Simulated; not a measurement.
**Collinear magnetic orders of EuMn2As2**

Wanted: the moments of EuMn2As2 and the energy of each order that was tried.

Calculated with an electronic-structure code; PBE with U = 6 eV on Eu f; plane-wave spin-polarised DFT, collinear, PAW, self-consistent single point; PAW set soft_1.

### Step 1. The structure

The structure is trigonal, space group P-3m1 (No. 164). The conventional cell has a = 4.287 Å, b = 4.287 Å, c = 7.225 Å, α = 90.00°, β = 90.00°, γ = 120.00°. Nearest to Eu lie 6 As at 3.11 Å. Nearest to Mn lie 4 As at 2.60 to 2.62 Å. Nearest to As lie 4 Mn at 2.60 to 2.62 Å and 3 Eu at 3.11 Å. Farther neighbours are not listed.

### Step 2. Run 1 (ferro +++)

The density is converged from the given moments; the state reached depends on that start.

All moments start parallel, the simplest order.

Contents of input.yaml:

```yaml
crystal:
  lattice:
    - [4.287, 0.0, 0.0]
    - [-2.1435, 3.712650906, 0.0]
    - [0.0, 0.0, 7.225]
  atoms:
    - { symbol: Eu, position: [0.0, 0.0, 0.0], spin: 7.0 }
    - { symbol: Mn, position: [0.3333333333, 0.6666666667, 0.62], spin: 3.5 }
    - { symbol: Mn, position: [0.6666666667, 0.3333333333, 0.38], spin: 3.5 }
    - { symbol: As, position: [0.3333333333, 0.6666666667, 0.26] }
    - { symbol: As, position: [0.6666666667, 0.3333333333, 0.74] }
magnetization:
  spin_polarized: true
kpoints:
  mp_grid: { grid: [8, 8, 4] }
hamiltonian:
  xc: pbe
  hubbard:
    sites: [{ species: Eu, l: f, u_eff: 6.0 }]
    projectors: ortho-atomic
  pseudopotentials: { kind: paw, paw: { folder: soft_1 } }
scf:
  occupations: { method: fermi_dirac, width: 0.05 }
  lower_state_search: "off"
checkpoint:
  write: ground.run
  compress: false
  write_wavefunctions: false
  write_every: 100000
```

Run with:

```console
$ dft run input.yaml --threads 4 --pin off --max-ram 8192MiB --backend cpu --events-out ev --progress --plain --runs-dir out
```

Numbers of over 12 decimals in the logs are rounded to 6 here.

The log of the run:

```text
Engine: dft, aarch64-unknown-linux-gnu
Pseudopotentials: kind: paw
Pseudopotential: Eu, paw, valence charge 17, recommended cutoff 420 eV (normal), soft_1/Eu.paw
Pseudopotential: Mn, paw, valence charge 15, recommended cutoff 420 eV (normal), soft_1/Mn.paw
Pseudopotential: As, paw, valence charge 15, recommended cutoff 420 eV (normal), soft_1/As.paw
Functional definition: PBE
  parameter kappa = 0.804
  parameter beta = 0.066725
  exchange = pbe_x(kappa = kappa, mu = beta*pi^2/3)
  correlation = pbe_c(beta = beta)
Crystal: 5 atoms, lattice volume = 114.994 Å³
Basis set: ecut = 420 eV, 2251 PW (Γ)
Bands: 55, of which v1, the nominal top of the filled ones, is band 39 counted from 1 (38 counted from 0)
Symmetry: 12 space group operations
Space group: P-3m1 (ITA 164), of the structure as read, at distance tolerance 4.9e-5 Å
Magnetic group: BNS 164.85 (UNI 1315), of the structure as read, at distance tolerance 4.9e-5 Å
k-points: 35 of 256
Non-local potential: Eu, projectors of the file, l = 0: 3, l = 1: 2, l = 2: 2, l = 3: 3
Non-local potential: Mn, projectors of the file, l = 0: 3, l = 1: 2, l = 2: 3, l = 3: 1
Non-local potential: As, projectors of the file, l = 0: 2, l = 1: 2, l = 2: 3, l = 3: 1
PAW form: soft (Blöchl's): semilocal exchange-correlation on the pseudo side does not see the compensation charge
PAW one-centre angular grid: Eu, 590 points (default); XC on 64 Gauss nodes
PAW one-centre angular grid: Mn, 590 points (default); XC on 64 Gauss nodes
PAW one-centre angular grid: As, 590 points (default); XC on 64 Gauss nodes
Initial density: superposition of atomic densities (chi_scale 0.1, normalization cell)
Starting moments: Σ|m| = 14 μB on 3 of 5 sites
Initial wavefunctions: pseudopotential atomic-orbital guess
Functional: x = pbe(κ = 0.804, μ = 0.219515), c = pbe(β = 0.066725)
SCF iter   1: F=—  HF=-26276.223742 eV  |F-HF|=—  |Δ(HF+E_count)|=         —  Δρ=1.74e-1 (↑1.74e-1 ↓1.28e-1)  dr2=3.51e0  dr2_m=2.36e1  M=14.896 μB ∫|m|=15.159 μB  β_m=1.00  ethr=3.10e-3  ⟨swp⟩=5.6  Hψ=12810  notcnv=0
preconditioner: auto → Kerker (q_TF=auto, 2.552 Å⁻¹)  [metal: Δε(μ)=0.008 eV  Ē_g=9.645 eV  σ=0.050 eV  W_gap=0.04  n_scr=34 (ndim 8)  ℏωp=21.6 eV  f_vac=0.002  D(μ)=9.61/eV (n_scr^D=122)]
spin=Collinear: Kerker preconditioning applied to the charge; magnetization (m = ρ↑ − ρ↓) channel mixes plain (no charge-response kernel on spin).
SCF iter   2: F=—  HF=-26270.710811 eV  |F-HF|=—  |Δ(HF+E_count)|=    5.51e0  Δρ=3.41e-2 (↑3.41e-2 ↓1.59e-2)  dr2=1.07e0  dr2_m=5.25e-1  M=15.190 μB ∫|m|=15.511 μB  β_m=1.00  ethr=3.10e-3  ⟨swp⟩=3.0  Hψ=8890  notcnv=0  defer=344
SCF iter   3: F=—  HF=-26272.972250 eV  |F-HF|=—  |Δ(HF+E_count)|=    2.26e0  Δρ=1.28e-2 (↑1.28e-2 ↓6.92e-3)  dr2=4.46e-1  dr2_m=3.43e-2  M=15.348 μB ∫|m|=15.658 μB  β_m=1.00  ethr=1.39e-3  ⟨swp⟩=3.2  Hψ=7284  notcnv=0  defer=342
SCF iter   4: F=—  HF=-26275.555698 eV  |F-HF|=—  |Δ(HF+E_count)|=    2.58e0  Δρ=6.53e-3 (↑6.53e-3 ↓3.47e-3)  dr2=6.84e-2  dr2_m=1.64e-2  M=15.370 μB ∫|m|=15.681 μB  β_m=0.30  ethr=5.79e-4  ⟨swp⟩=3.3  Hψ=7071  notcnv=0  defer=340
SCF iter   5: F=—  HF=-26277.304225 eV  |F-HF|=—  |Δ(HF+E_count)|=    1.75e0  Δρ=5.93e-3 (↑2.10e-3 ↓5.93e-3)  dr2=5.78e-2  dr2_m=1.09e-2  M=15.503 μB ∫|m|=15.795 μB  β_m=1.00  ethr=8.88e-5  ⟨swp⟩=2.9  Hψ=7967  notcnv=0  defer=338
SCF iter   6: F=—  HF=-26277.940386 eV  |F-HF|=—  |Δ(HF+E_count)|=   6.36e-1  Δρ=3.49e-3 (↑3.49e-3 ↓3.14e-3)  dr2=1.86e-2  dr2_m=5.58e-3  M=15.559 μB ∫|m|=15.844 μB  β_m=0.30  ethr=7.51e-5  ⟨swp⟩=2.6  Hψ=6777  notcnv=0  defer=338
SCF iter   7: F=—  HF=-26278.402052 eV  |F-HF|=—  |Δ(HF+E_count)|=   4.62e-1  Δρ=2.44e-3 (↑2.44e-3 ↓1.88e-3)  dr2=1.98e-3  dr2_m=4.50e-3  M=15.555 μB ∫|m|=15.840 μB  β_m=0.30  ethr=2.41e-5  ⟨swp⟩=2.5  Hψ=8484  notcnv=0  defer=336
Mixer restart at iter 7: flushing history
spin-set hold released at iteration 7 (site moments contracting): the magnetisation degrees of freedom join the quasi-Newton model from the next iteration; the mixer history was flushed
SCF iter   8: F=—  HF=-26278.550874 eV  |F-HF|=—  |Δ(HF+E_count)|=   1.49e-1  Δρ=2.29e-3 (↑2.24e-3 ↓2.29e-3)  dr2=1.88e-3  dr2_m=5.10e-3  M=15.599 μB ∫|m|=15.877 μB  β_m=0.64  ethr=2.58e-6  ⟨swp⟩=2.0  Hψ=6752  notcnv=0  defer=336
SCF iter   9: F=—  HF=-26278.700806 eV  |F-HF|=—  |Δ(HF+E_count)|=   1.50e-1  Δρ=2.25e-3 (↑2.25e-3 ↓7.03e-4)  dr2=3.47e-3  dr2_m=1.76e-3  M=15.693 μB ∫|m|=15.956 μB  β_m=0.71  ethr=2.44e-6  ⟨swp⟩=3.0  Hψ=8380  notcnv=0  defer=335
SCF iter  10: F=—  HF=-26278.701770 eV  |F-HF|=—  |Δ(HF+E_count)|=   9.64e-4  Δρ=1.94e-3 (↑4.45e-4 ↓1.94e-3)  dr2=8.36e-3  dr2_m=9.37e-4  M=15.748 μB ∫|m|=16.004 μB  β_m=0.71  ethr=2.44e-6  ⟨swp⟩=2.1  Hψ=6944  notcnv=0  defer=335
SCF iter  11: F=—  HF=-26278.701225 eV  |F-HF|=—  |Δ(HF+E_count)|=   5.45e-4  Δρ=3.00e-4 (↑3.00e-4 ↓2.39e-4)  dr2=4.38e-4  dr2_m=3.07e-5  M=15.750 μB ∫|m|=16.005 μB  β_m=0.65  ethr=2.44e-6  ⟨swp⟩=2.1  Hψ=6560  notcnv=0  defer=335
SCF iter  12: F=—  HF=-26278.701204 eV  |F-HF|=—  |Δ(HF+E_count)|=   2.06e-5  Δρ=2.63e-4 (↑2.63e-4 ↓1.52e-4)  dr2=3.56e-4  dr2_m=2.27e-5  M=15.755 μB ∫|m|=16.009 μB  β_m=0.56  ethr=5.69e-7  ⟨swp⟩=2.0  Hψ=5562  notcnv=0  defer=332
SCF iter  13: F=—  HF=-26278.701167 eV  |F-HF|=—  |Δ(HF+E_count)|=   3.72e-5  Δρ=9.12e-5 (↑9.12e-5 ↓7.66e-5)  dr2=9.94e-5  dr2_m=3.49e-6  M=15.754 μB ∫|m|=16.008 μB  β_m=0.78  ethr=4.62e-7  ⟨swp⟩=1.6  Hψ=3805  notcnv=0  defer=332
SCF iter  14: F=—  HF=-26278.701163 eV  |F-HF|=—  |Δ(HF+E_count)|=   3.87e-6  Δρ=3.65e-5 (↑3.65e-5 ↓1.75e-5)  dr2=5.17e-6  dr2_m=3.93e-7  M=15.750 μB ∫|m|=16.004 μB  β_m=0.85  ethr=1.29e-7  ⟨swp⟩=1.6  Hψ=3924  notcnv=0  defer=332
SCF iter  15: F=—  HF=-26278.701163 eV  |F-HF|=—  |Δ(HF+E_count)|=   5.77e-8  Δρ=1.22e-5 (↑9.13e-6 ↓1.22e-5)  dr2=1.04e-6  dr2_m=1.93e-8  M=15.750 μB ∫|m|=16.004 μB  β_m=0.76  ethr=6.71e-9  ⟨swp⟩=2.0  Hψ=5812  notcnv=0  defer=332
SCF iter  16: F=—  HF=-26278.701163 eV  |F-HF|=—  |Δ(HF+E_count)|=   2.09e-7  Δρ=9.81e-6 (↑9.81e-6 ↓6.22e-6)  dr2=4.22e-7  dr2_m=1.50e-8  M=15.750 μB ∫|m|=16.004 μB  β_m=0.88  ethr=1.35e-9  ⟨swp⟩=2.0  Hψ=5678  notcnv=0  defer=332
SCF iter  17: F=-26278.701163 eV  HF=-26278.701163 eV  |F-HF|=3.35e-8  |Δ(HF+E_count)|=   5.60e-8  Δρ=4.14e-6 (↑4.14e-6 ↓3.25e-6)  dr2=6.76e-8  dr2_m=2.06e-9  M=15.749 μB ∫|m|=16.004 μB  ethr=1.30e-10  ⟨swp⟩=11.0  Hψ=15985  notcnv=0
SCF 1 converged in 17 iterations: F = -26278.701163 eV  dr2 = 6.76e-8
  greatest PAW one-centre occupation: 1.000 electrons in one spin orbital (limit 2), on the Eu atom at site 0 (counted from 0), in its partial waves of l = 0
SCF converged after 17 iterations
Magnetization: 15.7494 μB (46.3747 up, 30.6253 down)
Absolute magnetization: 16.0046 μB (∫|ρ↑−ρ↓|, with the PAW one-centre terms)
Spin contamination: 0.1753 ħ² per cell (⟨S²⟩ above its minimum at these occupations)
Per-site moments (μB) at R_I (Å): [(6.950533, 1.281733), (3.901304, 1.072913), (3.901304, 1.072913), (-0.042735, 1.072913), (-0.042735, 1.072913)]
Free energy (F): -26278.701163 eV
Harris-Foulkes:  -26278.701163 eV  (|F-HF|=3.35e-8)
Internal energy: -26278.665231 eV  (E = F + TS)
E sigma→0 (E₀):  -26278.683197 eV
Entropy (-TS):   -0.035932 eV (-7.186 meV/atom)
Fermi energy:    10.432823 eV
--- Per-component energies (eV) ---
  E_band       = -1093.339364
  E_kinetic    = 1114.645279
  E_local      = -11342.804395  (includes V_loc(G=0)·N_el)
  E_nonlocal   = 824.021871
  E_hartree    = 5105.368983
  E_xc         = -501.239596
  E_vxc        = -591.752682  (∫ρ·V_xc dr)
  E_hubbard    = 0.203090  (on-site DFT+U / exact-exchange correction)
  E_vhub       = -20.443954  (the Hubbard potential's part of the band-sum identity)
  E_paw        = -13158.398138  (= ΣΔE_a)
  E_vpaw       = -1287.720640  (= ΣTr[D̂ρ^β])
  E_aug_tail   = 0.000197  (compensation charges beyond the density's cutoff)
  E_ewald      = -8320.462523
  E_smearing   = -0.035932  (= −TS)
  E_closure    = 0.000000  (closes the sum)
  Σ components = -26278.701163   (vs F -26278.701163, Δ=0.00e0)
Occupation matrices written to <dir>
```

It took 13 s on 4 threads of Arm Neoverse V2, shared host; peak memory 0.77 GiB; 48 s of CPU time.

Reading the cycles: dr2 is the Hartree energy of the density residual (eV), the measure of convergence; HF is the Harris–Foulkes estimate of the energy, which meets the free energy F at convergence.

Site moment by atom:

```csv
atom,site moment (μB)
Eu1,6.95
Mn2,3.90
Mn3,3.90
As4,-0.04
As5,-0.04
```

The run ends ferromagnetic, with moments up to 6.95 μB.

### Step 3. Run 2 (antiferro q=(0,0,1/2) +−+−+−)

Wavevectors q are in fractions of the reciprocal vectors of the first cell as typed.

Opposed moments come next; the k mesh has the same density, so that energies compare.

The cell is doubled to 10 atoms to hold this order.

input.yaml, the sections that differ from step 2:

```yaml
crystal:
  lattice:
    - [4.287, 0.0, 0.0]
    - [-2.1435, 3.712650906, 0.0]
    - [0.0, 0.0, 14.45]
  atoms:
    - { symbol: Eu, position: [0.0, 0.0, 0.0], spin: 7.0 }
    - { symbol: Eu, position: [0.0, 0.0, 0.5], spin: -7.0 }
    - { symbol: Mn, position: [0.3333333333, 0.6666666667, 0.31], spin: 3.5 }
    - { symbol: Mn, position: [0.3333333333, 0.6666666667, 0.81], spin: -3.5 }
    - { symbol: Mn, position: [0.6666666667, 0.3333333333, 0.19], spin: 3.5 }
    - { symbol: Mn, position: [0.6666666667, 0.3333333333, 0.69], spin: -3.5 }
    - { symbol: As, position: [0.3333333333, 0.6666666667, 0.13] }
    - { symbol: As, position: [0.3333333333, 0.6666666667, 0.63] }
    - { symbol: As, position: [0.6666666667, 0.3333333333, 0.37] }
    - { symbol: As, position: [0.6666666667, 0.3333333333, 0.87] }
kpoints:
  mp_grid: { grid: [8, 8, 2] }
# magnetization, hamiltonian, scf, checkpoint: as in step 2
```

The log of the run:

```text
[...]
Crystal: 10 atoms, lattice volume = 229.988 Å³
Basis set: ecut = 420 eV, 4483 PW (Γ)
Bands: 110, of which v1, the nominal top of the filled ones, is band 77 counted from 1 (76 counted from 0)
Symmetry: 6 space group operations
[...]
k-points: 20 of 128 (time reversal used)
[...]
Starting moments: Σ|m| = 28 μB on 6 of 10 sites
Starting magnetic order: antiferromagnet; a translation exchanges its spin sublattices: spin-degenerate at every k-point
[...]
SCF iter   1: F=—  HF=-52552.501660 eV  |F-HF|=—  |Δ(HF+E_count)|=         —  Δρ=1.52e-1 (↑1.52e-1 ↓1.52e-1)  dr2=7.18e0  dr2_m=4.70e1  M=0.000 μB ∫|m|=29.553 μB  β_m=1.00  ethr=3.10e-3  ⟨swp⟩=5.8  Hψ=7599  notcnv=0  defer=27
[...]
SCF iter  17: F=—  HF=-52557.433593 eV  |F-HF|=—  |Δ(HF+E_count)|=   3.15e-4  Δρ=9.39e-4 (↑9.39e-4 ↓9.39e-4)  dr2=1.69e-2  dr2_m=1.35e-4  M=0.000 μB ∫|m|=31.262 μB  β_m=0.30  ethr=4.54e-7  ⟨swp⟩=2.0  Hψ=3023  notcnv=0  defer=399
[...]
spin-set hold released at iteration 17 (site moments' squared step at or under half its running peak, from the soft ceiling on): the magnetisation degrees of freedom join the quasi-Newton model from the next iteration; the mixer history was flushed
SCF iter  18: F=—  HF=-52557.433717 eV  |F-HF|=—  |Δ(HF+E_count)|=   1.23e-4  Δρ=5.11e-4 (↑5.11e-4 ↓5.11e-4)  dr2=4.80e-3  dr2_m=4.99e-5  M=0.000 μB ∫|m|=31.246 μB  β_m=0.46  ethr=4.54e-7  ⟨swp⟩=2.0  Hψ=3351  notcnv=0  defer=399
[...]
SCF iter  27: F=-52557.433789 eV  HF=-52557.433789 eV  |F-HF|=3.23e-9  |Δ(HF+E_count)|=   1.18e-8  Δρ=9.34e-7 (↑9.34e-7 ↓9.34e-7)  dr2=2.50e-8  dr2_m=6.77e-11  M=0.000 μB ∫|m|=31.252 μB  ethr=5.08e-11  ⟨swp⟩=2.0  Hψ=5306  notcnv=0
SCF 1 converged in 27 iterations: F = -52557.433789 eV  dr2 = 2.50e-8
[...]
SCF converged after 27 iterations
an eigenvalue changed by more than its tolerance at an iteration that met the thresholds in force, so the SCF went on 1 time: the last check found none over its tolerance
Magnetization: 0.0000 μB (77.0000 up, 77.0000 down)
Absolute magnetization: 31.2536 μB (∫|ρ↑−ρ↓|, with the PAW one-centre terms)
[...]
Per-site moments (μB) at R_I (Å): [(6.889143, 1.281733), (-6.889143, 1.281733), (3.829142, 1.072913), (-3.829142, 1.072912), (3.821082, 1.072913), (-3.821082, 1.072912), (-0.059538, 1.072913), (0.059538, 1.072912), (-0.021954, 1.072913), (0.021954, 1.072912)]
Free energy (F): -52557.433789 eV
[...]
Internal energy: -52557.341877 eV  (E = F + TS)
E sigma→0 (E₀):  -52557.387833 eV
Entropy (-TS):   -0.091912 eV (-9.191 meV/atom)
Fermi energy:    10.434130 eV
[...]
Occupation matrices written to <dir>
```

Elapsed: 38 s, on 4 threads; peak memory 1.3 GiB.

Site moment by atom:

```
atom  site moment (μB)
 Eu1              6.89
 Eu2             -6.89
 Mn3              3.83
 Mn4             -3.83
 Mn5              3.82
 Mn6             -3.82
 As7             -0.06
 As8              0.06
 As9             -0.02
As10              0.02
```

The run ends antiferromagnetic, with moments up to 6.89 μB, 3.15 meV an atom below the first run in free energy.

### Step 4. Run 3 (antiferro q=(0,1/2,0) +−+−−+)

The density is converged from the given moments; the state reached depends on that start.

This order needs a doubled cell of 10 atoms.

This run holds the same structure in another cell (b 4.287 → 8.574 Å, c 14.450 → 7.225 Å).

input.yaml, the sections that differ from step 3:

```yaml
crystal:
  lattice:
    - [4.287, 0.0, 0.0]
    - [-4.287, 7.425301812, 0.0]
    - [0.0, 0.0, 7.225]
  atoms:
    - { symbol: Eu, position: [0.0, 0.0, 0.0], spin: 7.0 }
    - { symbol: Eu, position: [0.0, 0.5, 0.0], spin: -7.0 }
    - { symbol: Mn, position: [0.3333333333, 0.3333333334, 0.62], spin: 3.5 }
    - { symbol: Mn, position: [0.3333333333, 0.8333333333, 0.62], spin: -3.5 }
    - { symbol: Mn, position: [0.6666666667, 0.1666666666, 0.38], spin: -3.5 }
    - { symbol: Mn, position: [0.6666666667, 0.6666666666, 0.38], spin: 3.5 }
    - { symbol: As, position: [0.3333333333, 0.3333333334, 0.26] }
    - { symbol: As, position: [0.3333333333, 0.8333333333, 0.26] }
    - { symbol: As, position: [0.6666666667, 0.1666666666, 0.74] }
    - { symbol: As, position: [0.6666666667, 0.6666666666, 0.74] }
kpoints:
  mp_grid: { grid: [8, 4, 4] }
# magnetization, hamiltonian, scf, checkpoint: as in step 3
```

The log of the run:

```text
[...]
Crystal: 10 atoms, lattice volume = 229.988 Å³
Basis set: ecut = 420 eV, 4491 PW (Γ)
Bands: 110, of which v1, the nominal top of the filled ones, is band 77 counted from 1 (76 counted from 0)
Symmetry: 4 space group operations
[...]
k-points: 46 of 128
[...]
Starting moments: Σ|m| = 28 μB on 6 of 10 sites
[...]
Free energy (F): -52558.643571 eV
[...]
Internal energy: -52558.640428 eV  (E = F + TS)
E sigma→0 (E₀):  -52558.642000 eV
Entropy (-TS):   -0.003143 eV (-0.314 meV/atom)
Fermi energy:    10.295938 eV
[...]
Occupation matrices written to <dir>
[key lines of the parts left out:]
SCF converged after 19 iterations
Magnetization: -0.0000 μB (77.0000 up, 77.0000 down)
```

It took 71 s on 4 threads; peak memory 2.3 GiB.

Site moment by atom:

| atom | site moment (μB) |
| --- | --- |
| Eu1 | 6.89 |
| Eu2 | -6.89 |
| Mn3 | 3.84 |
| Mn4 | -3.84 |
| Mn5 | -3.84 |
| Mn6 | 3.84 |
| As7 | 0.01 |
| As8 | -0.01 |
| As9 | -0.01 |
| As10 | 0.01 |

The run ends antiferromagnetic, with moments up to 6.89 μB, 124 meV an atom below the first run in free energy.

[end of part 1 of 2]

[Logs and program files are shortened in this print: banners, set-up blocks, solver, clock and traceback lines can be left out without a mark of their own.]

[Logs are printed without paths, hosts, clocks, repeated set-up lines and the standing remarks that a program may print on its own settings, such as how far it seeks lower states.]

[Hosts, paths, dates, database ids (printed as entryN), source tags and the programs' standing remarks are cut or masked in the printed files.]

[Where a cell is said to come from a database of computed structures, the database is the Materials Project.]
